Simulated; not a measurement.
**HfCo: parallel and opposed starts**

A self-consistent run ends on one state, which hangs on the start. Several orders of HfCo are therefore started and their energies compared.

Program: an electronic-structure code. Level of theory: LDA; plane-wave spin-polarised DFT, collinear, default PAW files, self-consistent single point. Results are calculated unless marked as measured.

### 1. The starting structure

It takes space group Pm-3m (No. 221, cubic). The conventional cell has a = 3.164 Å, b = 3.164 Å, c = 3.164 Å, α = 90.00°, β = 90.00°, γ = 90.00°. Nearest to Hf lie 8 Co at 2.74 Å. Co has 8 Hf at 2.74 Å nearest. Farther neighbours are not listed.

### 2. Order 1, typed as ferro +

A self-consistent run from these starting moments shows which magnetic state they lead to.

All moments start parallel, the simplest order.

The input, input.yaml:

```yaml
crystal:
  lattice:
    - [3.164, 0.0, 0.0]
    - [0.0, 3.164, 0.0]
    - [0.0, 0.0, 3.164]
  atoms:
    - { symbol: Hf, position: [0.5, 0.5, 0.5] }
    - { symbol: Co, position: [0.0, 0.0, 0.0], spin: 2.0 }
magnetization:
  spin_polarized: true
kpoints:
  mp_grid: { grid: [10, 10, 10] }
hamiltonian:
  xc: lda
scf:
  occupations: { method: fermi_dirac, width: 0.1 }
checkpoint:
  write: ground.run
  compress: false
  write_wavefunctions: false
  write_every: 100000
```

On the command line:

```sh
$ dft run input.yaml --threads 2 --pin off --max-ram 5120MiB --backend cpu --events-out ev --progress --plain --runs-dir out
```

Numbers of over 12 decimals in the logs are rounded to 6 here.

What it wrote:

```text
Engine: dft, aarch64-unknown-linux-gnu
Pseudopotentials: kind: paw
Pseudopotential: Hf, paw, valence charge 26, recommended cutoff 420 eV (normal), Hf.paw
Pseudopotential: Co, paw, valence charge 17, recommended cutoff 420 eV (normal), Co.paw
Functional definition: SPW92
  exchange = slater_x
  correlation = pw_c
Crystal: 2 atoms, lattice volume = 31.674 Å³
Basis set: ecut = 420 eV, 619 PW (Γ)
Bands: 27, of which v1, the nominal top of the filled ones, is band 22 counted from 1 (21 counted from 0)
Symmetry: 48 space group operations
Space group: Pm-3m (ITA 221), of the structure as read, at distance tolerance 3.2e-5 Å
Magnetic group: BNS 221.92 (UNI 1594), of the structure as read, at distance tolerance 3.2e-5 Å
k-points: 56 of 1000
Non-local potential: Hf, projectors of the file, l = 0: 3, l = 1: 2, l = 2: 2, l = 3: 3
Non-local potential: Co, projectors of the file, l = 0: 3, l = 1: 2, l = 2: 3, l = 3: 1
PAW form: soft (Blöchl's): semilocal exchange-correlation on the pseudo side does not see the compensation charge
PAW frozen core: Hf, regenerated for the run's functional, and the local potential with it (the file was generated under x = pbe(κ = 0.804, μ = 0.219515), c = pbe(β = 0.066725))
PAW frozen core: Co, regenerated for the run's functional, and the local potential with it (the file was generated under x = pbe(κ = 0.804, μ = 0.219515), c = pbe(β = 0.066725))
PAW one-centre angular grid: Hf, 590 points (default); XC on 64 Gauss nodes
PAW one-centre angular grid: Co, 590 points (default); XC on 64 Gauss nodes
Initial density: superposition of atomic densities (chi_scale 0.1, normalization cell)
Starting moments: Σ|m| = 2 μB on 1 of 2 sites
Initial wavefunctions: pseudopotential atomic-orbital guess
Functional: x = slater, c = lda
iter 1 solved again at ethr=2.41e-3 eV; its pass at ethr=3.10e-3 eV (dr2=1.04e0 eV) is discarded
SCF iter   1: F=—  HF=-20539.904067 eV  |F-HF|=—  |Δ(HF+E_count)|=         —  Δρ=9.76e-2 (↑9.76e-2 ↓5.42e-2)  dr2=1.04e0  dr2_m=1.43e0  M=0.909 μB ∫|m|=1.182 μB  β_m=0.30  ethr=2.41e-3  ⟨swp⟩=1.0  Hψ=14232  notcnv=0
Mixer restart at iter 1: flushing history
preconditioner: auto → Kerker (q_TF=auto, 2.871 Å⁻¹)  [metal: Δε(μ)=0.045 eV  Ē_g=14.200 eV  σ=0.100 eV  W_gap=0.11  n_scr=18 (ndim 8)  ℏωp=37.9 eV  f_vac=0.000  D(μ)=1.30/eV (n_scr^D=6)]
spin=Collinear: Kerker preconditioning applied to the charge; magnetization (m = ρ↑ − ρ↓) channel mixes plain (no charge-response kernel on spin).
SCF iter   2: F=—  HF=-20539.591905 eV  |F-HF|=—  |Δ(HF+E_count)|=   3.12e-1  Δρ=6.94e-2 (↑5.45e-2 ↓6.94e-2)  dr2=7.19e-1  dr2_m=1.02e0  M=0.793 μB ∫|m|=1.046 μB  β_m=0.63  ethr=2.41e-3  ⟨swp⟩=2.1  Hψ=4090  notcnv=0
SCF iter   3: F=—  HF=-20540.235665 eV  |F-HF|=—  |Δ(HF+E_count)|=   6.44e-1  Δρ=5.70e-2 (↑3.20e-2 ↓5.70e-2)  dr2=7.20e-1  dr2_m=5.29e-1  M=0.590 μB ∫|m|=0.793 μB  β_m=0.56  ethr=1.67e-3  ⟨swp⟩=2.1  Hψ=4715  notcnv=0
SCF iter   4: F=—  HF=-20540.391515 eV  |F-HF|=—  |Δ(HF+E_count)|=   1.56e-1  Δρ=2.44e-2 (↑1.48e-2 ↓2.44e-2)  dr2=1.24e-1  dr2_m=1.03e-1  M=0.315 μB ∫|m|=0.422 μB  β_m=0.76  ethr=1.67e-3  ⟨swp⟩=2.8  Hψ=4699  notcnv=0
SCF iter   5: F=—  HF=-20540.287386 eV  |F-HF|=—  |Δ(HF+E_count)|=   1.04e-1  Δρ=2.59e-2 (↑2.59e-2 ↓2.31e-2)  dr2=5.41e-1  dr2_m=8.36e-4  M=0.123 μB ∫|m|=0.167 μB  β_m=0.88  ethr=2.88e-4  ⟨swp⟩=2.5  Hψ=6595  notcnv=0
SCF iter   6: F=—  HF=-20540.379427 eV  |F-HF|=—  |Δ(HF+E_count)|=   9.20e-2  Δρ=1.58e-2 (↑1.58e-2 ↓1.31e-2)  dr2=1.93e-1  dr2_m=6.18e-4  M=0.129 μB ∫|m|=0.168 μB  β_m=0.87  ethr=2.88e-4  ⟨swp⟩=2.0  Hψ=4501  notcnv=0
SCF iter   7: F=—  HF=-20540.379411 eV  |F-HF|=—  |Δ(HF+E_count)|=   1.55e-5  Δρ=6.05e-3 (↑6.05e-3 ↓5.00e-3)  dr2=3.05e-2  dr2_m=8.90e-5  M=0.126 μB ∫|m|=0.157 μB  β_m=0.76  ethr=2.88e-4  ⟨swp⟩=2.3  Hψ=4750  notcnv=0
SCF iter   8: F=—  HF=-20540.378717 eV  |F-HF|=—  |Δ(HF+E_count)|=   6.94e-4  Δρ=1.64e-3 (↑1.64e-3 ↓6.10e-4)  dr2=1.39e-3  dr2_m=9.00e-5  M=0.120 μB ∫|m|=0.150 μB  β_m=0.76  ethr=7.09e-5  ⟨swp⟩=1.9  Hψ=4095  notcnv=0
[...]
SCF 1 converged in 17 iterations: F = -20540.378693 eV  dr2 = 1.20e-9
  greatest PAW one-centre occupation: 1.001 electrons in one spin orbital (limit 2), on the Co atom at site 1 (counted from 0), in its partial waves of l = 1
Starting moments: Σ|m| = 5 μB on 2 of 2 sites
[...]
preconditioner: auto → Kerker (q_TF=auto, 2.871 Å⁻¹)  [metal: Δε(μ)=0.027 eV  Ē_g=14.330 eV  σ=0.100 eV  W_gap=0.07  n_scr=18 (ndim 8)  ℏωp=37.9 eV  f_vac=0.000  D(μ)=1.27/eV (n_scr^D=6)]
spin=Collinear: Kerker preconditioning applied to the charge; magnetization (m = ρ↑ − ρ↓) channel mixes plain (no charge-response kernel on spin).
[...]
spin-set hold released at iteration 10 (site moments contracting): the magnetisation degrees of freedom join the quasi-Newton model from the next iteration; the mixer history was flushed
[...]
SCF iter  29: F=—  HF=-20540.378643 eV  |F-HF|=—  |Δ(HF+E_count)|=   7.06e-6  Δρ=9.53e-5 (↑9.45e-5 ↓9.53e-5)  dr2=1.98e-6  dr2_m=2.19e-6  M=0.104 μB ∫|m|=0.128 μB  β_m=0.39  ethr=2.65e-8  ⟨swp⟩=2.9  Hψ=5152  notcnv=0
SCF iter  30: F=—  HF=-20540.378656 eV  |F-HF|=—  |Δ(HF+E_count)|=   1.21e-5  Δρ=1.31e-4 (↑5.52e-5 ↓1.31e-4)  dr2=1.83e-6  dr2_m=1.88e-6  M=0.091 μB ∫|m|=0.110 μB  β_m=0.22  ethr=4.59e-9  ⟨swp⟩=2.7  Hψ=5717  notcnv=0
SCF iter  31: F=—  HF=-20540.378667 eV  |F-HF|=—  |Δ(HF+E_count)|=   1.14e-5  Δρ=8.17e-5 (↑6.59e-5 ↓8.17e-5)  dr2=2.95e-7  dr2_m=1.46e-6  M=0.076 μB ∫|m|=0.093 μB  β_m=0.83  ethr=4.25e-9  ⟨swp⟩=2.5  Hψ=5699  notcnv=0
SCF iter  32: F=—  HF=-20540.378686 eV  |F-HF|=—  |Δ(HF+E_count)|=   1.86e-5  Δρ=9.24e-5 (↑9.24e-5 ↓2.70e-5)  dr2=3.26e-6  dr2_m=4.82e-7  M=0.042 μB ∫|m|=0.051 μB  β_m=0.84  ethr=6.85e-10  ⟨swp⟩=3.4  Hψ=8187  notcnv=0
SCF iter  33: F=—  HF=-20540.378693 eV  |F-HF|=—  |Δ(HF+E_count)|=   7.27e-6  Δρ=7.99e-5 (↑7.99e-5 ↓7.49e-5)  dr2=6.31e-6  dr2_m=1.86e-8  M=0.005 μB ∫|m|=0.005 μB  β_m=0.94  ethr=6.85e-10  ⟨swp⟩=3.7  Hψ=8236  notcnv=0
SCF iter  34: F=—  HF=-20540.378693 eV  |F-HF|=—  |Δ(HF+E_count)|=   3.00e-7  Δρ=3.41e-5 (↑3.41e-5 ↓2.96e-5)  dr2=1.08e-6  dr2_m=7.68e-9  M=0.004 μB ∫|m|=0.005 μB  β_m=0.97  ethr=6.85e-10  ⟨swp⟩=2.0  Hψ=3574  notcnv=0
SCF iter  35: F=—  HF=-20540.378693 eV  |F-HF|=—  |Δ(HF+E_count)|=   2.62e-8  Δρ=1.82e-5 (↑1.59e-5 ↓1.82e-5)  dr2=2.58e-7  dr2_m=9.25e-10  M=0.002 μB ∫|m|=0.002 μB  β_m=0.78  ethr=6.85e-10  ⟨swp⟩=2.0  Hψ=4728  notcnv=0
iter 36 did not close the SCF: its close was put off for a magnetic moment that had not settled (scf_convergence_deferred on its scf_iter line)
SCF iter  36: F=-20540.378693 eV  HF=-20540.378693 eV  |F-HF|=7.92e-9  |Δ(HF+E_count)|=   8.36e-9  Δρ=3.91e-6 (↑2.77e-6 ↓3.91e-6)  dr2=8.16e-9  dr2_m=1.96e-10  M=0.001 μB ∫|m|=0.001 μB  β_m=0.89  ethr=2.33e-10  ⟨swp⟩=1.9  Hψ=7485  notcnv=0
SCF iter  37: F=-20540.378693 eV  HF=-20540.378693 eV  |F-HF|=9.09e-11  |Δ(HF+E_count)|=   2.23e-9  Δρ=4.51e-7 (↑3.09e-7 ↓4.51e-7)  dr2=8.76e-11  dr2_m=2.37e-12  M=0.000 μB ∫|m|=0.000 μB  ethr=1.90e-11  ⟨swp⟩=1.4  Hψ=9474  notcnv=0
SCF 2 converged in 37 iterations: F = -20540.378693 eV  dr2 = 8.76e-11
WARN: the starting moments were not kept: the SCF closed with an absolute magnetisation of 1.1e-5 μB, where they sum to 2 μB in size (1 site). That is at most 0.1 of that sum. Measured as dr2_m measures the in/out step, that magnetisation stands 2.5e-10 eV from none, at or under the dr2_threshold of 1.0e-7 eV: it is no larger than a step whose dr2_m would equal this threshold. The system may hold no moment; this SCF  [...]
SCF converged after 17 iterations
Magnetization: -0.0000 μB (21.5000 up, 21.5000 down)
Absolute magnetization: 0.0000 μB (∫|ρ↑−ρ↓|, with the PAW one-centre terms)
Spin contamination: 0.0000 ħ² per cell (⟨S²⟩ above its minimum at these occupations)
Per-site moments (μB) at R_I (Å): [(5.733754840672238e-7, 1.130293), (-1.0108644212943567e-5, 1.130293)]
Free energy (F): -20540.378693 eV
Harris-Foulkes:  -20540.378693 eV  (|F-HF|=1.10e-9)
Internal energy: -20540.300106 eV  (E = F + TS)
E sigma→0 (E₀):  -20540.339399 eV
Entropy (-TS):   -0.078587 eV (-39.293 meV/atom)
Fermi energy:    20.173083 eV
--- Per-component energies (eV) ---
  E_band       = -169.759250
  E_kinetic    = 881.498577
  E_local      = -7697.955314  (includes V_loc(G=0)·N_el)
  E_nonlocal   = -772.367279
  E_hartree    = 3485.189471
  E_xc         = -455.609668
  E_vxc        = -471.699733  (∫ρ·V_xc dr)
  E_paw        = -8140.349252  (= ΣΔE_a)
  E_vpaw       = 920.387255  (= ΣTr[D̂ρ^β])
  E_aug_tail   = 0.000025  (compensation charges beyond the density's cutoff)
  E_ewald      = -7843.582158
  E_core_change = 2.875493  (= ΣΔE_core)
  E_smearing   = -0.078587  (= −TS)
  E_closure    = 0.000000  (closes the sum)
  Σ components = -20540.378693   (vs F -20540.378693, Δ=0.00e0)
```

Elapsed: 15 s, on 2 threads of Arm Neoverse V1, shared host; peak memory 0.37 GiB; 29 s of CPU time.

The site moment vanishes on all atoms.

The run ends non-magnetic by the rule used here (no moment over 0.15 μB; the largest is 0.000).

### 3. Start 2: antiferro q=(0,0,1/2) +−

Wavevectors q are in fractions of the reciprocal vectors of the first cell as typed.

Opposed moments come next; the k mesh has the same density, so that energies compare.

This order needs a doubled cell of 4 atoms.

input.yaml, the sections that differ from step 2:

```yaml
crystal:
  lattice:
    - [3.164, 0.0, 0.0]
    - [0.0, 3.164, 0.0]
    - [0.0, 0.0, 6.328]
  atoms:
    - { symbol: Hf, position: [0.5, 0.5, 0.25] }
    - { symbol: Hf, position: [0.5, 0.5, 0.75] }
    - { symbol: Co, position: [0.0, 0.0, 0.0], spin: 2.0 }
    - { symbol: Co, position: [0.0, 0.0, 0.5], spin: -2.0 }
kpoints:
  mp_grid: { grid: [10, 10, 5] }
# magnetization, hamiltonian, scf, checkpoint: as in step 2
```

What it wrote:

```text
[...]
Crystal: 4 atoms, lattice volume = 63.349 Å³
Basis set: ecut = 420 eV, 1229 PW (Γ)
Bands: 54, of which v1, the nominal top of the filled ones, is band 43 counted from 1 (42 counted from 0)
Symmetry: 16 space group operations
[...]
k-points: 63 of 500
[...]
Starting moments: Σ|m| = 4 μB on 2 of 4 sites
Starting magnetic order: antiferromagnet; a translation exchanges its spin sublattices: spin-degenerate at every k-point
[...]
the translation (0, 0, 0.5) carries every atom to within crystal.symmetry.tolerance of an atom of its element with the starting moment reversed, but both spin channels are solved: the dense FFT box has an odd point count along it
[...]
SCF iter  17: F=-41080.757385 eV  HF=-41080.757385 eV  |F-HF|=4.14e-8  |Δ(HF+E_count)|=   1.50e-9  Δρ=4.34e-6 (↑4.34e-6 ↓4.33e-6)  dr2=4.49e-8  dr2_m=2.49e-13  M=-0.000 μB ∫|m|=0.000 μB  ethr=1.46e-11  ⟨swp⟩=2.2  Hψ=19453  notcnv=0
SCF 1 converged in 17 iterations: F = -41080.757385 eV  dr2 = 4.49e-8
[...]
Starting moments: Σ|m| = 10 μB on 4 of 4 sites
SCF iter   1: F=—  HF=-41080.184148 eV  |F-HF|=—  |Δ(HF+E_count)|=         —  Δρ=2.00e-1 (↑2.00e-1 ↓1.85e-1)  dr2=1.45e1  dr2_m=1.88e1  M=0.222 μB ∫|m|=2.355 μB  β_m=0.30  ethr=3.10e-3  ⟨swp⟩=5.3  Hψ=20367  notcnv=0  defer=26
[...]
SCF iter  34: F=-41080.757385 eV  HF=-41080.757385 eV  |F-HF|=6.58e-9  |Δ(HF+E_count)|=  3.71e-10  Δρ=1.88e-6 (↑1.88e-6 ↓1.66e-6)  dr2=7.02e-9  dr2_m=2.97e-11  M=0.000 μB ∫|m|=0.000 μB  ethr=9.18e-12  ⟨swp⟩=1.5  Hψ=17006  notcnv=0
SCF 2 converged in 34 iterations: F = -41080.757385 eV  dr2 = 7.02e-9
[...]
SCF converged after 17 iterations
Magnetization: -0.0000 μB (43.0000 up, 43.0000 down)
Absolute magnetization: 0.0000 μB (∫|ρ↑−ρ↓|, with the PAW one-centre terms)
[...]
Per-site moments (μB) at R_I (Å): [(1.2565749420710407e-7, 1.130293), (1.2565749421523342e-7, 1.130293), (-1.5142678686759587e-6, 1.130293), (-3.6316854650454183e-6, 1.130293)]
Free energy (F): -41080.757385 eV
[...]
Internal energy: -41080.600212 eV  (E = F + TS)
E sigma→0 (E₀):  -41080.678799 eV
Entropy (-TS):   -0.157173 eV (-39.293 meV/atom)
Fermi energy:    20.173071 eV
[...]
--- Band table (eV; the first three rows and the last of 126) ---
  k-point 0 ↑: bands = [... 39 lower, 18.8722, 18.8722, 19.2220, 19.4997, 20.0831, 21.2816, 21.2816, 21.6282, ... 7 higher]
  k-point 1 ↑: bands = [... 39 lower, 18.8635, 18.9034, 19.1862, 19.8104, 20.3539, 21.1710, 21.3206, 21.8578, ... 7 higher]
  k-point 2 ↑: bands = [... 39 lower, 18.8461, 18.9872, 19.0950, 20.3616, 20.8503, 20.9658, 21.3212, 22.5088, ... 7 higher]
  k-point 62 ↓: bands = [... 39 lower, 18.9586, 19.5764, 19.5849, 19.7244, 19.7244, 19.8620, 19.9141, 22.5917, ... 7 higher]
```

Run time: 2 min. Hardware: 2 threads; peak memory 0.72 GiB; 4 min of CPU time.

The site moment vanishes on all atoms.

The run ends non-magnetic by the rule used here (no moment over 0.15 μB; the largest is 0.000).

### 4. Summary of results

```yaml
lowest_state_found: non-magnetic
starts_that_kept_a_moment: 0 of 2
```

What this shows: None of the 2 starts keeps a moment, so these runs find no magnetism at this level; orders in larger cells may still exist. The runs' energies spread over under 0.001 meV an atom.

To bear in mind: Only free energies at a smearing of 0.1 eV are compared; with states at the Fermi level the differences shift at zero width. Only 1 distinct end states were reached, which is no proof of the ground state: further patterns and wavevectors are not in the ranking. The cell is a database entry; whether it is the phase that this substance takes at low temperature was not checked, so the results belong to this structure alone.

[Logs and program files are shortened in this print: banners, set-up blocks, solver, clock and traceback lines can be left out without a mark of their own.]

[Logs are printed without paths, hosts, clocks, repeated set-up lines and the standing remarks that a program may print on its own settings, such as how far it seeks lower states.]

[Hosts, paths, dates, database ids (printed as entryN), source tags and the programs' standing remarks are cut or masked in the printed files.]

[Where a cell is said to come from a database of computed structures, the database is the Materials Project.]
